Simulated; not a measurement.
## C_i (6-fold void) (−2) in a 128-atom cell of C (Fd-3m)

How does the lattice of C (Fd-3m) respond to C_i (6-fold void) at charge −2, and which states lie at the filling edge? The model is a cell of 128 host atoms with 1 C put in.

Method: plane-wave PAW DFT, PBEsol; relaxation and single points of a defect supercell at fixed charge in a uniform background.

### Step 1. Set-up

The cell holds 129 atoms: 129 C. Its edges and angles: a = 10.052 Å, b = 10.052 Å, c = 10.052 Å, α = 60.0°, β = 60.0°, γ = 60.0°. It derives from C (space group Fd-3m). Nearest the centre at fractional (0.531, 0.156, 0.656): C129 at 0.00 Å, C78 at 1.47 Å, C72 at 1.47 Å, C70 at 1.47 Å, C79 at 1.47 Å, C77 at 1.47 Å, C71 at 1.47 Å, C48 at 2.31 Å. The cell carries charge −2.

The host's dielectric constants go in as inputs: 5.87 for the electrons alone, 5.87 with the ions, from a response run on this crystal (DFPT, PBEsol) at that run's own cell.

The cell's shortest repeat is 10.1 Å.

### Step 2. Relaxing the atoms, PBEsol

Random displacements of about 0.05 Å break the site symmetry at the start, so that the relaxation can reach a distorted minimum if there is one. Forces are taken at one point at (¼, ¼, ¼). The cell holds 2 electrons more than the neutral one, with a uniform background that keeps it neutral on the whole.

The input, qm2.relax/input.yaml:

```yaml
crystal:
  lattice:
    - [0.0, 1.7769015, 1.7769015]
    - [1.7769015, 0.0, 1.7769015]
    - [1.7769015, 1.7769015, 0.0]
  atoms:
    - { symbol: C, position: [0.0, 0.0, 0.0] }
    - { symbol: C, position: [0.25, 0.25, 0.25] }
  supercell: [4, 4, 4]
  defects:
    - { interstitial: { symbol: C, position: [0.53125, 0.15625, 0.65625] } }
total_charge: -2
basis:
  ecutwfc: 420
  xc_grid: 2
hamiltonian:
  xc: pbesol
kpoints:
  mp_grid: { grid: [1, 1, 1], shift: [0.25, 0.25, 0.25] }
scf:
  occupations: { method: fixed }
  max_iter: 60
output:
  forces: true
  charged_corrections: { epsilon: 5.87, static_epsilon: 5.87 }
relax:
  f_tol: 0.02
  max_steps: 80
  random_displacement: { amplitude: 0.05, seed: 7004 }
checkpoint:
  write: "../qm2.relax.run"
  compress: false
  write_wavefunctions: true
  write_every: 100000
```

Run with:

```sh
$ dft run input.yaml --threads 8 --pin off --max-ram 22609MiB --backend cpu --events-out ev --progress --plain --runs-dir out
```

Numbers of over 12 decimals in the logs are rounded to 6 here.

The log of the run:

```text
[... repeated set-up lines and file paths are left out, and long positions are rounded to six places ...]
Engine: dft, aarch64-unknown-linux-gnu
Pseudopotentials: kind: paw
Pseudopotential: C, paw, valence charge 4, recommended cutoff 420 eV (normal), C.paw
Functional definition: PBEsol
  exchange = pbesol_x
  correlation = pbesol_c
Crystal: 129 atoms, lattice volume = 718.125 Å³
Basis set: ecut = 420 eV, 14163 PW (Γ), exchange–correlation on 144×144×144 points (8 copies of the dense FFT grid, shifted against one another)
Bands: 388, of which v1, the nominal top of the filled ones, is band 259 counted from 1 (258 counted from 0)
Symmetry: 1 space group operations
k-points: 1
Non-local potential: C, projectors of the file, l = 0: 2, l = 1: 2, l = 2: 1
PAW form: soft (Blöchl's): semilocal exchange-correlation on the pseudo side does not see the compensation charge
PAW frozen core: C, regenerated for the run's functional, and the local potential with it (the file was generated under x = pbe(κ = 0.804, μ = 0.219515), c = pbe(β = 0.066725))
PAW one-centre angular grid: C, 110 points (default); XC on 64 Gauss nodes
Initial density: superposition of atomic densities (neutral atoms scaled as one to the charged cell's electrons: chi_scale 0, normalization atom), corrected by the library's trained network
Initial wavefunctions: pseudopotential atomic-orbital guess
Functional: x = pbesol(κ = 0.804, μ = 0.123457), c = pbesol(β = 0.046)
SCF iter   1: F=—  HF=-31756.142056 eV  |F-HF|=—  |Δ(HF+E_count)|=         —  Δρ=2.41e-2  dr2=1.18e1  ethr=1.77e-3  ⟨swp⟩=4.0  Hψ=1316  notcnv=0  defer=122
preconditioner: auto → Resta (q_TF=auto, 2.584 Å⁻¹)  ε∞=4.4  [insulator: Δε(μ)=0.105 eV  Ē_g=17.087 eV  n_scr=180 (ndim 8)  ℏωp=31.5 eV  f_vac=0.000  ε∞_Penn≈4.4]
SCF iter   2: F=—  HF=-31754.138874 eV  |F-HF|=—  |Δ(HF+E_count)|=    2.00e0  Δρ=1.02e-2  dr2=5.68e-1  ethr=1.77e-3  ⟨swp⟩=3.0  Hψ=663  notcnv=0  defer=125
SCF iter   3: F=—  HF=-31754.042287 eV  |F-HF|=—  |Δ(HF+E_count)|=   9.66e-2  Δρ=4.67e-3  dr2=1.35e-1  ethr=1.10e-4  ⟨swp⟩=2.0  Hψ=657  notcnv=0  defer=127
SCF iter   4: F=—  HF=-31754.022562 eV  |F-HF|=—  |Δ(HF+E_count)|=   1.97e-2  Δρ=3.38e-3  dr2=6.74e-2  ethr=2.61e-5  ⟨swp⟩=2.0  Hψ=529  notcnv=0  defer=127
SCF iter   5: F=—  HF=-31754.011939 eV  |F-HF|=—  |Δ(HF+E_count)|=   1.06e-2  Δρ=6.14e-4  dr2=3.16e-3  ethr=1.30e-5  ⟨swp⟩=2.0  Hψ=529  notcnv=0  defer=127
SCF iter   6: F=—  HF=-31754.010849 eV  |F-HF|=—  |Δ(HF+E_count)|=   1.09e-3  Δρ=2.68e-4  dr2=3.15e-4  ethr=6.11e-7  ⟨swp⟩=2.0  Hψ=647  notcnv=0  defer=125
SCF iter   7: F=—  HF=-31754.010905 eV  |F-HF|=—  |Δ(HF+E_count)|=   5.60e-5  Δρ=1.23e-4  dr2=1.18e-4  ethr=6.08e-8  ⟨swp⟩=2.0  Hψ=527  notcnv=0  defer=127
SCF iter   8: F=-31754.010898 eV  HF=-31754.010899 eV  |F-HF|=1.25e-6  |Δ(HF+E_count)|=   5.69e-6  Δρ=3.93e-5  dr2=7.81e-6  ethr=1.93e-9  ⟨swp⟩=2.0  Hψ=1105  notcnv=0
SCF 1 converged in 8 iterations: F = -31754.010898 eV  dr2 = 7.81e-6
  greatest PAW one-centre occupation: 0.730 electrons in one spin orbital (limit 2), on the C atom at site 128 (counted from 0), in its partial waves of l = 0
relax step   1: F+E_penalty+E_count = -31754.01089808 eV  Δ(F+E_penalty+E_count) = +0.000e0 eV  max|allowed force component| = 7.460e0 eV/Å  Δτ_max = 0.0000 Å  (8 SCF iters, dr2 threshold 1.00e-5 eV, accepted)
[... the SCF cycles and remarks between the steps are left out from here to the last step ...]
relax step   2: F+E_penalty+E_count = -31761.10100882 eV  Δ(F+E_penalty+E_count) = -7.090e0 eV  max|allowed force component| = 5.372e0 eV/Å  Δτ_max = 0.0676 Å  (6 SCF iters, dr2 threshold 1.00e-4 eV, accepted)
relax step   3: F+E_penalty+E_count = -31765.84294616 eV  Δ(F+E_penalty+E_count) = -4.742e0 eV  max|allowed force component| = 5.929e0 eV/Å  Δτ_max = 0.2000 Å  (6 SCF iters, dr2 threshold 1.00e-4 eV, accepted)
relax step   4: F+E_penalty+E_count = -31767.36538871 eV  Δ(F+E_penalty+E_count) = -1.522e0 eV  max|allowed force component| = 4.333e0 eV/Å  Δτ_max = 0.1924 Å  (6 SCF iters, dr2 threshold 1.00e-4 eV, accepted)
relax step   5: F+E_penalty+E_count = -31768.87027345 eV  Δ(F+E_penalty+E_count) = -1.505e0 eV  max|allowed force component| = 2.251e0 eV/Å  Δτ_max = 0.2000 Å  (6 SCF iters, dr2 threshold 1.00e-4 eV, accepted)
relax step   6: F+E_penalty+E_count = -31768.35831852 eV  Δ(F+E_penalty+E_count) = +5.120e-1 eV  max|allowed force component| = 5.542e0 eV/Å  Δτ_max = 0.1975 Å  (6 SCF iters, dr2 threshold 1.00e-4 eV, rejected (line search))
relax step   7: F+E_penalty+E_count = -31769.32401122 eV  Δ(F+E_penalty+E_count) = -4.537e-1 eV  max|allowed force component| = 6.701e-1 eV/Å  Δτ_max = 0.0987 Å  (7 SCF iters, accepted)
relax step   8: F+E_penalty+E_count = -31769.47718589 eV  Δ(F+E_penalty+E_count) = -1.532e-1 eV  max|allowed force component| = 9.380e-1 eV/Å  Δτ_max = 0.1000 Å  (5 SCF iters, dr2 threshold 3.98e-5 eV, accepted)
relax step   9: F+E_penalty+E_count = -31769.60189931 eV  Δ(F+E_penalty+E_count) = -1.247e-1 eV  max|allowed force component| = 1.817e0 eV/Å  Δτ_max = 0.1448 Å  (5 SCF iters, dr2 threshold 7.79e-5 eV, accepted)
relax step  10: F+E_penalty+E_count = -31769.77198616 eV  Δ(F+E_penalty+E_count) = -1.701e-1 eV  max|allowed force component| = 1.385e0 eV/Å  Δτ_max = 0.0357 Å  (5 SCF iters, dr2 threshold 1.00e-4 eV, accepted)
relax step  11: F+E_penalty+E_count = -31770.62137818 eV  Δ(F+E_penalty+E_count) = -8.494e-1 eV  max|allowed force component| = 2.004e0 eV/Å  Δτ_max = 0.2000 Å  (6 SCF iters, dr2 threshold 1.00e-4 eV, accepted)
relax step  12: F+E_penalty+E_count = -31770.55254847 eV  Δ(F+E_penalty+E_count) = +6.883e-2 eV  max|allowed force component| = 2.675e0 eV/Å  Δτ_max = 0.2000 Å  (6 SCF iters, dr2 threshold 1.00e-4 eV, rejected (line search))
relax step  13: F+E_penalty+E_count = -31771.17357013 eV  Δ(F+E_penalty+E_count) = -5.522e-1 eV  max|allowed force component| = 1.222e0 eV/Å  Δτ_max = 0.1000 Å  (8 SCF iters, accepted)
relax step  14: F+E_penalty+E_count = -31771.23129459 eV  Δ(F+E_penalty+E_count) = -5.772e-2 eV  max|allowed force component| = 5.849e-1 eV/Å  Δτ_max = 0.0761 Å  (5 SCF iters, dr2 threshold 1.00e-4 eV, accepted)
relax step  15: F+E_penalty+E_count = -31771.26647498 eV  Δ(F+E_penalty+E_count) = -3.518e-2 eV  max|allowed force component| = 1.848e-1 eV/Å  Δτ_max = 0.0235 Å  (4 SCF iters, dr2 threshold 7.84e-5 eV, accepted)
relax step  16: F+E_penalty+E_count = -31771.26934142 eV  Δ(F+E_penalty+E_count) = -2.866e-3 eV  max|allowed force component| = 1.693e-1 eV/Å  Δτ_max = 0.0411 Å  (6 SCF iters, dr2 threshold 3.41e-6 eV, accepted)
relax step  17: F+E_penalty+E_count = -31771.27424517 eV  Δ(F+E_penalty+E_count) = -4.904e-3 eV  max|allowed force component| = 4.976e-2 eV/Å  Δτ_max = 0.0108 Å  (5 SCF iters, dr2 threshold 2.86e-6 eV, accepted)
relax step  18: F+E_penalty+E_count = -31771.27467538 eV  Δ(F+E_penalty+E_count) = -4.302e-4 eV  max|allowed force component| = 4.849e-2 eV/Å  Δτ_max = 0.0051 Å  (6 SCF iters, accepted)
relax step  19: F+E_penalty+E_count = -31771.27115461 eV  Δ(F+E_penalty+E_count) = +3.521e-3 eV  max|allowed force component| = 4.036e-1 eV/Å  Δτ_max = 0.0123 Å  (6 SCF iters, rejected (line search))
relax step  20: F+E_penalty+E_count = -31771.27497365 eV  Δ(F+E_penalty+E_count) = -2.983e-4 eV  max|allowed force component| = 3.601e-2 eV/Å  Δτ_max = 0.0060 Å  (6 SCF iters, accepted)
relax step  21: F+E_penalty+E_count = -31771.27533665 eV  Δ(F+E_penalty+E_count) = -3.630e-4 eV  max|allowed force component| = 4.303e-2 eV/Å  Δτ_max = 0.0147 Å  (6 SCF iters, dr2 threshold 7.15e-7 eV, accepted)
relax step  22: F+E_penalty+E_count = -31771.26970512 eV  Δ(F+E_penalty+E_count) = +5.632e-3 eV  max|allowed force component| = 2.410e-1 eV/Å  Δτ_max = 0.0187 Å  (6 SCF iters, dr2 threshold 1.02e-6 eV, rejected (line search))
relax step  23: F+E_penalty+E_count = -31771.27560473 eV  Δ(F+E_penalty+E_count) = -2.681e-4 eV  max|allowed force component| = 3.315e-2 eV/Å  Δτ_max = 0.0089 Å  (6 SCF iters, accepted)
relax step  24: F+E_penalty+E_count = -31771.27563894 eV  Δ(F+E_penalty+E_count) = -3.421e-5 eV  max|allowed force component| = 1.555e-2 eV/Å  Δτ_max = 0.0045 Å  (4 SCF iters, dr2 threshold 6.52e-7 eV, accepted)
iter 1 solved again at ethr=1.98e-11 eV; its pass at ethr=3.10e-3 eV (dr2=1.03e-7 eV) is discarded
SCF iter   1: F=—  HF=-31771.275633 eV  |F-HF|=—  |Δ(HF+E_count)|=         —  Δρ=5.06e-6  dr2=1.03e-7  ethr=1.98e-11  ⟨swp⟩=1.0  Hψ=868  notcnv=0  defer=120
SCF iter   2: F=-31771.275639 eV  HF=-31771.275639 eV  |F-HF|=1.32e-9  |Δ(HF+E_count)|=   5.60e-6  Δρ=2.92e-6  dr2=3.54e-8  ethr=1.93e-11  ⟨swp⟩=2.0  Hψ=805  notcnv=0
SCF 25 converged in 2 iterations: F = -31771.275639 eV  dr2 = 3.54e-8
relax step  25: F+E_penalty+E_count = -31771.27563895 eV  Δ(F+E_penalty+E_count) = -7.665e-9 eV  max|allowed force component| = 1.556e-2 eV/Å  Δτ_max = 0.0000 Å  (2 SCF iters, accepted)
NSCF: frozen V_eff on 1 k-points
the band table was solved once a step of the walk had ended and its energy, with any forces and stress, was formed, with the checks that follow a solve (1811 applications of the Hamiltonian). They found nothing against the state; [...]
SCF converged after 2 iterations
Free energy (F): -31771.275639 eV
Harris-Foulkes:  -31771.275639 eV  (|F-HF|=1.32e-9)
Internal energy: -31771.275639 eV  (E = F + TS)
E sigma→0 (E₀):  -31771.275639 eV
Fermi energy:    16.949594 eV
--- Per-component energies (eV) ---
  E_band       = 2367.856661
  E_kinetic    = 12037.796507
  E_local      = -7878.448863  (includes V_loc(G=0)·N_el)
  E_nonlocal   = 3471.292871
  E_hartree    = 1731.094316
  E_xc         = -6288.712303
  E_vxc        = -7833.523144  (∫ρ·V_xc dr)
  E_paw        = -12311.379269  (= ΣΔE_a)
  E_vpaw       = -891.450516  (= ΣTr[D̂ρ^β])
  E_aug_tail   = 0.001137  (compensation charges beyond the density's cutoff)
  E_ewald      = -22535.642000
  E_core_change = 2.721965  (= ΣΔE_core)
  E_smearing   = -0.000000  (= −TS)
  E_closure    = -0.000000  (closes the sum)
  E_deformation_potential = -43.944979  (in the stress; not in F)
  Σ components = -31771.275639   (vs F -31771.275639, Δ=0.00e0)
--- Forces (eV/Å), atoms counted from 1 ---
  atom   1  C      0.00108941     0.00051624    -0.00119572
  atom   2  C      0.00078433    -0.00095433    -0.00018281
  [... 67 atoms left out ...]
  atom  70  C     -0.00715183    -0.00413798    -0.00049232
  atom  71  C     -0.00046220     0.00537740    -0.00775925
  atom  72  C      0.00052256     0.00098850    -0.00022782
  [... 4 atoms left out ...]
  atom  77  C      0.00567672     0.01035703     0.00580643
  atom  78  C      0.00380742    -0.00797167     0.00993371
  atom  79  C      0.00682247     0.00189958    -0.00066506
  [... 22 atoms left out ...]
  atom 102  C     -0.00276876    -0.00278440     0.00288834
  atom 103  C     -0.00045762    -0.00203011     0.00187571
  [... 5 atoms left out ...]
  atom 109  C     -0.00121754     0.00356911     0.00629437
  [... 19 atoms left out ...]
  atom 129  C     -0.00317689    -0.01556328    -0.00171411
  max |Σ_I F_I| component: 1.71e-5 eV/Å
--- Charged-cell corrections in eV (Makov–Payne, q = -2.000 e, ε = 5.870) ---
  F (periodic)     = -31771.275639  (uncorrected; the corrections below are reported, never added to it)
  E_corr1          = +1.582401  (monopole, q²α_M/2εL)
  F Makov-Payne    = -31769.693238  (F + E_corr1; no measured alignment; for a localised charge, not one spread in a band: unchecked)
  no potential alignment in this run, which stands beside a crystal: run the host's input off dft write-host-input, and read the two finished runs by dft place-levels (neither reads a slab, a wire or a sheet, whose cell leaves a vacuum)
--- Band table (eV) ---
  k-point 0: bands = ["-8.0921", "-7.2251", "-6.6697", "-6.6576", [... 380 left out ...] "24.4773", "24.5106", "24.5261", "24.5490"]
--- Relaxed structure (25 steps of the walk, 21 accepted, 0 SCFs on fresh bases) ---
  F+E_penalty+E_count = -31771.27563895 eV   max|allowed force component| = 1.556e-2 eV/Å
  atoms:
    - { symbol: C, position: [0.000266, 0.000159, 0.000737] }
    - { symbol: C, position: [0.062604, 0.062942, 0.063075] }
    [... 67 atoms left out ...]
    - { symbol: C, position: [0.579117, 0.040070, 0.579621] }
    - { symbol: C, position: [0.505436, -0.011282, 0.759201] }
    - { symbol: C, position: [0.566162, 0.057171, 0.819438] }
    [... 4 atoms left out ...]
    - { symbol: C, position: [0.455063, 0.292771, 0.455492] }
    - { symbol: C, position: [0.579056, 0.301477, 0.579554] }
    - { symbol: C, position: [0.505299, 0.246490, 0.759167] }
    [... 22 atoms left out ...]
    - { symbol: C, position: [0.818957, 0.057164, 0.566659] }
    - { symbol: C, position: [0.753465, -0.003930, 0.753960] }
    [... 5 atoms left out ...]
    - { symbol: C, position: [0.758683, 0.246497, 0.505780] }
    [... 19 atoms left out ...]
    - { symbol: C, position: [0.546242, 0.203539, 0.546739] }
```

Wall time 3.3 min (8 threads of Arm Neoverse V2, shared host); peak memory 1.9 GiB.

Relaxation path (22 of 25):

| step | energy less that of the first step (eV) | largest force component (eV/Å) |
| --- | --- | --- |
| 1 | 0.0000 | 7.4595 |
| 2 | -7.0901 | 5.3723 |
| 3 | -11.8320 | 5.9287 |
| 4 | -13.3545 | 4.3334 |
| 6 | -14.3474 | 5.5423 |
| 7 | -15.3131 | 0.6701 |
| 8 | -15.4663 | 0.9380 |
| 9 | -15.5910 | 1.8174 |
| 10 | -15.7611 | 1.3853 |
| 11 | -16.6105 | 2.0044 |
| 12 | -16.5416 | 2.6746 |
| 14 | -17.2204 | 0.5849 |
| 15 | -17.2556 | 0.1848 |
| 16 | -17.2584 | 0.1693 |
| 17 | -17.2633 | 0.0498 |
| 18 | -17.2638 | 0.0485 |
| 19 | -17.2603 | 0.4036 |
| 20 | -17.2641 | 0.0360 |
| 22 | -17.2588 | 0.2410 |
| 23 | -17.2647 | 0.0332 |
| 24 | -17.2647 | 0.0155 |
| 25 | -17.2647 | 0.0156 |

Relaxation steps 6, 12, 19, 22 were tried and not accepted.

The atoms that moved most (Å, from the sites as typed, ahead of the random displacement, the mean shift of all atoms taken out):

| atom | dx | dy | dz | length |
| --- | --- | --- | --- | --- |
| C129 | -0.440 | -0.672 | 0.442 | 0.917 |
| C77 | -0.010 | -0.636 | -0.016 | 0.636 |
| C78 | 0.045 | 0.239 | 0.038 | 0.246 |
| C70 | -0.035 | 0.239 | -0.042 | 0.246 |
| C46 | 0.042 | -0.217 | -0.044 | 0.225 |
| C76 | -0.038 | -0.217 | 0.035 | 0.223 |
| C71 | -0.012 | 0.104 | -0.043 | 0.113 |
| C79 | 0.043 | 0.102 | 0.012 | 0.112 |

The largest force component ends at 0.0156 eV/Å, within the tolerance of 0.02 eV/Å. The energy fell by 17.26 eV, counted from the randomly displaced start.

Neighbours of C129 at the end:

| atom | distance (Å) |
| --- | --- |
| C77 | 1.297 |
| C70 | 1.393 |
| C78 | 1.395 |
| C79 | 2.186 |
| C109 | 2.187 |
| C71 | 2.189 |
| C101 | 2.189 |
| C46 | 2.200 |
| C76 | 2.201 |

Among the bonds that opened: C77–C70 1.54 to 2.19 Å; C77–C78 1.54 to 2.21 Å.

[end of part 1 of 2]

[Logs are printed without paths, hosts, clocks, repeated set-up lines and the standing remarks that a program may print on its own settings, such as how far it seeks lower states.]

[Hosts, paths, dates, database ids (printed as entryN), source tags and the programs' standing remarks are cut or masked in the printed files.]

[A defect's name tells the site on which it was built; relaxed atoms can leave that site.]

[For some hosts the program warned that the k-mesh of the response run may be too coarse for force constants and the static dielectric constant; such warnings are not shown here.]
